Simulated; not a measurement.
# G0W0 on several functionals: SiC (Moissanite), part 2 of 2

How much of the starting functional survives in the G0W0 gap of SiC (Moissanite)?

G0W0 on several functionals, plane waves, PAW. Known limits of the many-body steps: not at the basis limit.

So far. Step 2 (G0W0 on LDA): The gap on the mesh goes from 1.97 eV to 2.71 eV, a correction of +0.75 eV. Between the two edge states, bare exchange in place of the xc potential would open the gap by 6.85 eV, and correlation takes back 6.10 eV.

In doubt: masses and optical values from hybrid runs of this build are listed as unsure (step 4), which bears on the screening that GW takes from such a start.

**3. G0W0 on PBE**

The same correction from a different start measures what one shot leaves open.

This step: G0W0 on PBE, plane waves, PAW.

input.yaml

```yaml
crystal:
  lattice:
    - [3.081, 0.0, 0.0]
    - [-1.5405, 2.6682242691, 0.0]
    - [0.0, 0.0, 15.1248]
  atoms:
    - { symbol: Si, position: [0.0, 0.0, 0.0] }
    - { symbol: Si, position: [0.0, 0.0, 0.5] }
    - { symbol: Si, position: [0.3333333333, 0.6666666667, 0.1664] }
    - { symbol: Si, position: [0.6666666667, 0.3333333333, 0.6664] }
    - { symbol: Si, position: [0.6666666667, 0.3333333333, 0.3329] }
    - { symbol: Si, position: [0.3333333333, 0.6666666667, 0.8329] }
    - { symbol: C, position: [0.3333333333, 0.6666666667, 0.0412] }
    - { symbol: C, position: [0.6666666667, 0.3333333333, 0.5412] }
    - { symbol: C, position: [0.6666666667, 0.3333333333, 0.208] }
    - { symbol: C, position: [0.3333333333, 0.6666666667, 0.708] }
    - { symbol: C, position: [0.0, 0.0, 0.3746] }
    - { symbol: C, position: [0.0, 0.0, 0.8746] }
kpoints:
  mp_grid: { grid: [6, 6, 2] }
hamiltonian:
  xc: pbe
scf:
  occupations: { method: fixed }
gw:
  n_empty_bands: 265
  ecut_chi: 96
  qp_bands: [v4, c4]
  qp_kpoints: band_edges
  screening: { model: contour_deformation }
```

The run is started by

```console
$ dft run input.yaml --threads 3 --pin off --max-ram 92160MiB --backend cuda --events-out ev --progress --plain --runs-dir out --devices 1 --max-vram 13GiB  # rebuilt from the run's record
```

Numbers of over 12 decimals in the logs are rounded to 6 here.

Output:

```text
GPUs: using 1 of 1 available (devices: 1).
[...]
GPU FFT provider: cuFFT
GPU libraries: cuBLAS 13.8.2, cuFFT 12.4.0, cuSOLVER 12.3.4
Crystal: 12 atoms, lattice volume = 124.338 Å³
Basis set: ecut = 420 eV, 2415 PW (Γ)
Bands: 36, of which v1, the nominal top of the filled ones, is band 24 counted from 1 (23 counted from 0)
Symmetry: 12 space group operations
[...]
k-points: 14 of 72
[...]
GPU buffer pool allocated for 62208 grid points (all kernels)
[...]
SCF iter   1: F=—  HF=-5322.920596 eV  |F-HF|=—  |Δ(HF+E_count)|=         —  Δρ=2.37e-3  dr2=6.93e-3  ethr=1.77e-3  ⟨swp⟩=4.9  Hψ=2072  notcnv=0  defer=136
[...]
SCF iter   7: F=-5322.920997 eV  HF=-5322.920997 eV  |F-HF|=2.21e-8  |Δ(HF+E_count)|=   2.56e-7  Δρ=3.64e-6  dr2=3.88e-8  ethr=2.08e-10  ⟨swp⟩=11.9  Hψ=2450  notcnv=0
SCF 1 converged in 7 iterations: F = -5322.920997 eV  dr2 = 3.88e-8
[...]
NSCF: frozen V_eff on 14 k-points
[...]
G₀W₀ screening: q 1/14
[... further progress lines ...]
SCF converged after 7 iterations
Free energy (F): -5322.920997 eV
[...]
Internal energy: -5322.920997 eV  (E = F + TS)
E sigma→0 (E₀):  -5322.920997 eV
Fermi energy:    9.512835 eV
[...]
--- Band table (eV; the first three rows and the last of 14) ---
  k-point 0: bands = [... 20 lower, 9.2257, 9.4776, 9.5128, 9.5128, 14.6746, 14.8456, 15.2466, 15.7559, ... 8 higher]
  k-point 1: bands = [... 20 lower, 9.4181, 9.4181, 9.4181, 9.4181, 14.7415, 14.7415, 15.4797, 15.4797, ... 8 higher]
  k-point 2: bands = [... 20 lower, 8.7241, 8.8116, 9.1741, 9.2745, 14.2293, 14.6075, 14.7041, 15.3849, ... 8 higher]
  k-point 13: bands = [... 20 lower, 6.8884, 6.8884, 7.2515, 7.2515, 13.1856, 13.1856, 13.8244, 13.8244, ... 8 higher]
[...]
0    21      9.2257   -18.3835     2.3434   -15.6855  0.7904     8.8702     8.8711  root
     0    22      9.4776   -18.2300     2.1937   -15.7206  0.7921     9.1612     9.1619  root
     0    23      9.5128   -18.3347     2.2650   -15.7474  0.7916     9.1898     9.1905  root
     0    24      9.5128   -18.3347     2.2650   -15.7474  0.7916     9.1898     9.1905  root
     0    25     14.6746    -9.1256    -4.6610   -14.4799  0.8034    15.3719    15.3680  root
     0    26     14.8456    -9.0261    -4.7096   -14.4308  0.8022    15.5448    15.5408  root
     0    27     15.2466    -9.0106    -4.7830   -14.4943  0.8000    15.9518    15.9474  root
     0    28     15.7559    -8.8661    -4.9333   -14.5141  0.7948    16.4755    16.4706  root
[...]
13    25     13.1856    -7.0479    -4.1972   -11.7035  0.8132    13.6455    13.6441  root
    13    26     13.1856    -7.0479    -4.1972   -11.7035  0.8132    13.6455    13.6441  root
    13    27     13.8244    -7.3527    -4.3783   -12.2663  0.8083    14.3620    14.3597  root
    13    28     13.8244    -7.3527    -4.3783   -12.2663  0.8083    14.3620    14.3597  root
```

Wall time 44 s (1 × NVIDIA H100 80GB HBM3 (shared by 6 runs) with 3 threads of AMD EPYC 7R13 (Zen 3), shared host); peak memory 1.4 GiB; 83 s of CPU time.

Numbers from this step:

| Item | Value |
| --- | --- |
| bands summed | 289 |
| RPA ε∞ on this mesh (eigenvalues) | 6.876, 7.043, 7.043 |
| plane waves in the screening matrix | 295 |
| q-points in the mesh | 72 |
| G0W0 gap on the mesh | 2.712 eV |
| k of the valence top | 0, 0, 0 |
| k of the conduction bottom | 0, -0.5, 0 |
| starting gap on the mesh | 2.013 eV |
| Z at the valence top | 0.7916 |
| Z at the conduction bottom | 0.8157 |
| least direct G0W0 gap on the computed points | 3.927 eV |

Against the run with 6×6×2 mesh, 265 empty bands, screening to 96 eV on LDA, the gap moves by −0.001 eV, while the start moved by +0.05 eV.

**4. G0W0 on HSE06**

This step: G0W0 on HSE06, plane waves, PAW.

Changes to input.yaml since step 3:

```diff
@@ -21,3 +21,3 @@
 hamiltonian:
-  xc: pbe
+  xc: hse06
 scf:
```

Output:

```text
GPUs: using 1 of 1 available (devices: 1).
[...]
davidson cushion auto → on  (no smearing: the cushion is to keep the highest requested band from converging to the state above it; pin scf.eigensolver.cushion to override)
[...]
GPU FFT provider: cuFFT
GPU libraries: cuBLAS 13.8.2, cuFFT 12.4.0, cuSOLVER 12.3.4
Crystal: 12 atoms, lattice volume = 124.338 Å³
Basis set: ecut = 420 eV, 2415 PW (Γ)
[...]
0    27     15.8601    -8.7946    -4.5464   -13.7006  0.8218    16.2207    16.2197  root
     0    28     16.4047    -8.6224    -4.6737   -13.6488  0.8175    16.7584    16.7574  root
[...]
13    25     13.5702    -6.7963    -4.0655   -11.1238  0.8332    13.8326    13.8321  root
    13    26     13.5702    -6.7963    -4.0655   -11.1238  0.8332    13.8326    13.8321  root
    13    27     14.2736    -7.1236    -4.2130   -11.6292  0.8289    14.5667    14.5662  root
    13    28     14.2736    -7.1236    -4.2130   -11.6292  0.8289    14.5667    14.5662  root
[key lines of the parts left out:]
Free energy (F): -5326.727585 eV
Fermi energy:    8.909673 eV
```

Run time: 65 s. Hardware: 1 × NVIDIA H100 80GB HBM3 (shared by 6 runs) with 3 threads; peak memory 2 GiB.

Numbers from this step:

```
bands summed                                 : 289
RPA ε∞ on this mesh (eigenvalues)            : 5.673, 5.764, 5.764
plane waves in the screening matrix          : 295
G0W0 gap on the mesh                         : 3.089 eV
k of the valence top                         : 0, 0, 0
k of the conduction bottom                   : 0, -0.5, 0
starting gap on the mesh                     : 2.903 eV
least direct G0W0 gap on the computed points : 4.338 eV
```

Against the run with 6×6×2 mesh, 265 empty bands, screening to 96 eV on PBE, the gap moves by +0.38 eV, while the start moved by +0.89 eV.

**5. The starts together**

All on the 6×6×2 mesh with 265 empty bands and screening to 96 eV. Times are wall times on 1 × NVIDIA H100 80GB HBM3 (shared by 6 runs) with 3 threads of AMD EPYC 7R13 (Zen 3), shared host, good to a factor of about two.

```
start  starting gap (eV)  shift (eV)  G0W0 gap (eV)  RPA ε∞ (harmonic mean)  Z (valence, conduction)  time
  LDA               1.97       +0.75           2.71                    7.11               0.79, 0.81  31 s
  PBE               2.01       +0.70           2.71                    6.99               0.79, 0.82  44 s
HSE06               2.90       +0.19           3.09                    5.73               0.81, 0.84  65 s
```

How the two edges are built up, in eV (the quasiparticle level is the starting level plus Σx plus Σc less Vxc):

```
  run               edge  start      Σx     Σc     Vxc     Z     QP
  LDA        valence top   9.28  -18.32   2.21  -15.95  0.79   9.12
  LDA  conduction bottom  11.24   -7.60  -3.89  -12.08  0.81  11.83
  PBE        valence top   9.51  -18.33   2.27  -15.75  0.79   9.19
  PBE  conduction bottom  11.53   -7.56  -3.84  -11.77  0.82  11.90
HSE06        valence top   8.91  -18.39   2.14  -16.31  0.81   8.98
HSE06  conduction bottom  11.81   -7.25  -3.78  -11.28  0.84  12.07
```

For a hybrid start, Vxc holds its share of exact exchange.

**6. What came out**

| Item | Value |
| --- | --- |
| G0W0@LDA | 2.71 eV (start 1.97 eV) |
| G0W0@PBE | 2.71 eV (start 2.01 eV) |
| G0W0@HSE06 | 3.09 eV (start 2.90 eV) |
| known limits | not at the basis limit |

**Reading.** The starting gaps span 0.94 eV and the G0W0 gaps 0.38 eV. Between LDA and HSE06, 0.38 eV of the 0.94 eV survives, 40 %. HSE06 screens less than LDA (ε∞ 5.73 against 7.11). Of the 0.38 eV by which its G0W0 gap is higher, the correlation part gives +0.18 eV, and exchange with the one-particle terms, which follow the orbitals, +0.19 eV. The smallest correction, +0.19 eV, is on HSE06, the start nearest to reproducing itself. Bands and cutoff are finite, so the gap is not at the basis limit. The miss can reach some tenths of an eV and take either sign; the mesh is an error of its own.

[Paths, hosts, dates, memory and timing lines, banners, echoed tables and standing remarks are left out of the program output.]

[Logs are printed without paths, hosts, clocks, repeated set-up lines and the standing remarks that a program may print on its own settings, such as how far it seeks lower states.]

[Runs of the session that timed out or met a known fault of the program may be left out.]

[Cells called generated may have been cut or substituted from an entry of the Crystallography Open Database or the Materials Project.]

[Hosts, paths, dates, database ids (printed as entryN), source tags and the programs' standing remarks are cut or masked in the printed files.]
